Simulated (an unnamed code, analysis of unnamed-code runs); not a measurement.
# CaZn2P2 (P-3m1), nudged elastic band: V_P hop (4.2 Å) (q = +3), part 4 of 4

How high is the barrier when P changes place in CaZn2P2 (P-3m1)? The case: V_P hop (4.2 Å), charge +3, in a cell of 40 host atoms with 1 P taken out.

unnamed code; plane-wave PAW DFT, LDA; nudged elastic band between two relaxed defect structures at fixed charge in a uniform background.

So far, barrier forward (eV): step 4 (nudged elastic band, charge +3) 1.65.

## Step 5: Band with another choice: a misspelt key

This step: plane-wave PAW DFT, LDA; nudged elastic band between two relaxed defect structures at fixed charge in a uniform background.

File qp3.try0/input.yaml:

```yaml
crystal:
  lattice:
    - [7.88024454, 6.0e-08, 0.0]
    - [-3.94012232, 6.82449193, 0.0]
    - [0.0, 0.0, 13.28416606]
  atoms:
    - { symbol: Ca, position: [0.00012674, 8.836e-05, 0.006815] }
    - { symbol: Zn, position: [0.16788263, 0.33538066, 0.31193514] }
    - { symbol: Zn, position: [0.33218647, 0.16603592, 0.1875817] }
    - { symbol: P, position: [0.33494602, 0.16752569, 0.37047749] }
    - { symbol: P, position: [0.17039598, 0.34047469, 0.1275742] }
    - { symbol: Ca, position: [0.00013723, 8.353e-05, 0.49465157] }
    - { symbol: Zn, position: [0.16659325, 0.33263912, 0.80837727] }
    - { symbol: Zn, position: [0.3303347, 0.1652258, 0.68897773] }
    - { symbol: P, position: [0.32929895, 0.16490463, 0.87343361] }
    - { symbol: P, position: [0.16710351, 0.3340441, 0.62239217] }
    - { symbol: Ca, position: [0.00402487, 0.50224433, 0.00117013] }
    - { symbol: Zn, position: [0.16782881, 0.83252108, 0.31197083] }
    - { symbol: Zn, position: [0.33348568, 0.66671049, 0.19975373] }
    - { symbol: P, position: [0.17062638, 0.8301354, 0.12760116] }
    - { symbol: Ca, position: [-0.01091671, 0.49454001, 0.50604394] }
    - { symbol: Zn, position: [0.16646531, 0.83477634, 0.80830714] }
    - { symbol: Zn, position: [0.33334285, 0.66668364, 0.68588532] }
    - { symbol: P, position: [0.33394563, 0.66741696, 0.86742797] }
    - { symbol: P, position: [0.16730172, 0.83304219, 0.62225532] }
    - { symbol: Ca, position: [0.49857348, -0.00308039, 0.00124209] }
    - { symbol: Zn, position: [0.66704831, 0.33362135, 0.3074024] }
    - { symbol: Zn, position: [0.83408752, 0.16606858, 0.18747388] }
    - { symbol: P, position: [0.83289881, 0.16752269, 0.37043902] }
    - { symbol: P, position: [0.667164, 0.33400072, 0.11981387] }
    - { symbol: Ca, position: [0.50583033, 0.01134688, 0.50599795] }
    - { symbol: Zn, position: [0.66715736, 0.33389886, 0.81800221] }
    - { symbol: Zn, position: [0.83481573, 0.16529202, 0.68900094] }
    - { symbol: P, position: [0.83590602, 0.16499872, 0.87340644] }
    - { symbol: P, position: [0.66674493, 0.33344072, 0.63156589] }
    - { symbol: Ca, position: [0.49848949, 0.50220049, 0.00114472] }
    - { symbol: Zn, position: [0.66540325, 0.83270676, 0.31186249] }
    - { symbol: Zn, position: [0.83417903, 0.66813274, 0.1875397] }
    - { symbol: P, position: [0.83280456, 0.66533692, 0.37053901] }
    - { symbol: P, position: [0.65974698, 0.83009189, 0.12750794] }
    - { symbol: Ca, position: [0.50566421, 0.49462452, 0.50602071] }
    - { symbol: Zn, position: [0.66897801, 0.83486194, 0.80826139] }
    - { symbol: Zn, position: [0.83490108, 0.66977418, 0.6888839] }
    - { symbol: P, position: [0.83573356, 0.67111255, 0.87328136] }
    - { symbol: P, position: [0.66595121, 0.83306113, 0.62225755] }
total_charge: 3
basis:
  ecutwfc: 420
  xc_grid: 2
hamiltonian:
  xc: lda
kpoints:
  mp_grid: { grid: [1, 1, 1] }
scf:
  occupations: { method: fermi_dirac, width: 0.01 }
  max_iter: 60
output:
  forces: true
neb:
  images: 5
  f_tol: 0.05
  climbing: true
  initial_path: idpp
  max_iterations: 30
  order_check: false
  final_atoms:
    - { symbol: Ca, position: [-0.00332646, -0.00138232, -0.00172864] }
    - { symbol: Zn, position: [0.16541751, 0.33493526, 0.31082803] }
[... 3 atom lines left out ...]
    - { symbol: Ca, position: [0.01114113, 0.00581663, 0.4937308] }
[... 3 atom lines left out ...]
    - { symbol: P, position: [0.16766851, 0.3334314, 0.6290856] }
[... 4 atom lines left out ...]
    - { symbol: Ca, position: [0.00032867, 0.50061301, 0.5043936] }
[... 1 atom line left out ...]
    - { symbol: Zn, position: [0.33509442, 0.66833171, 0.68777674] }
[... 1 atom line left out ...]
    - { symbol: P, position: [0.16724978, 0.83492541, 0.62912894] }
[... 3 atom lines left out ...]
    - { symbol: P, position: [0.83310817, 0.16633282, 0.37721148] }
[... 1 atom line left out ...]
    - { symbol: Ca, position: [0.49479606, 0.00562794, 0.49374909] }
[... 5 atom lines left out ...]
    - { symbol: Zn, position: [0.66704616, 0.83375399, 0.3130558] }
[... 1 atom line left out ...]
    - { symbol: P, position: [0.83298819, 0.66767687, 0.37720295] }
[... 1 atom line left out ...]
    - { symbol: Ca, position: [0.49455248, 0.48886827, 0.49360379] }
[... 3 atom lines left out ...]
    - { symbol: P, position: [0.33473191, 0.66748958, 0.37718089] }
  climb: 5
```

Command:

```console
> dft run input.yaml --threads 4 --pin off --max-ram 7536MiB --backend cpu --events-out ev --progress --plain --runs-dir out
```

What it wrote:

```text
Error: YAML parse error: error: line 106 column 3: unknown field `climb`, expected one of images, spring, climbing, order_check, relax_end_points, f_tol, exx_force_gate, max_iterations, max_displacement, density_extrapolation, optimiser, initial_path, [...]
   --> <input>:106:3
    |
104 |     - { symbol: P, position: [0.82956667, 0.67059145, 0.87217651] }
105 |     - { symbol: P, position: [0.33473191, 0.66748958, 0.37718089] }
106 |   climb: 5
    |   ^ unknown field `climb`, expected one of images, spring, climbing, order_check, relax_end_points, f_tol, exx_force_gate, max_iterations, max_displacement, density_extrapolation, optimiser, initial_path, freeze_fraction, magnetization_jump, [...]
```

It took 0.01 s on 4 threads of Arm Neoverse V2, shared host; peak memory 0.06 GiB.

The input was rejected at the start.

The program's message: “Error: YAML parse error: error: line 106 column 3: unknown field `climb`, expected one of images, spring, climbing, order_check, relax_end_points, f_tol, exx_force_gate, max_iterations, max_displaceme …”

A key was misspelt on purpose.

What was changed: a misspelt key.

Cause: the input holds a name that the program doesn't know. Fix: use the program's own name.

## Step 6: What came out

```json
{
 "barrier forward": "1.65 eV",
 "barrier backward": "1.65 eV",
 "end less start": "0.00 eV",
 "hop length": "3.96 Å",
 "band iterations, as the log counts them": "11"
}
```

What this shows: The top of the band lies 1.65 eV above the start and 1.65 eV above the end, which are alike in energy and neighbours. At an end point levels at the Fermi energy are partly filled, so the charge state there isn't a clean one. With an assumed prefactor of 1e13 per second it gives one hop a second along this one path at about 640 K; whether such hops link up through the crystal wasn't checked. The order of the top as a saddle was not checked for all atoms, so a bent path could be lower. No image-charge correction is applied; it largely cancels along a path if the charge stays localised alike. Keep in mind: sampling at the zone centre alone can move energies of charged and open-shell states by tenths of an eV or more in cells of this size; periodic copies of the defect are only 7.9 Å apart.

[Logs are printed without paths, hosts, clocks, repeated set-up lines and the standing remarks that a program may print on its own settings, such as how far it seeks lower states.]

[Hosts, paths, dates, database ids (printed as entryN), source tags and the programs' standing remarks are cut or masked in the printed files.]
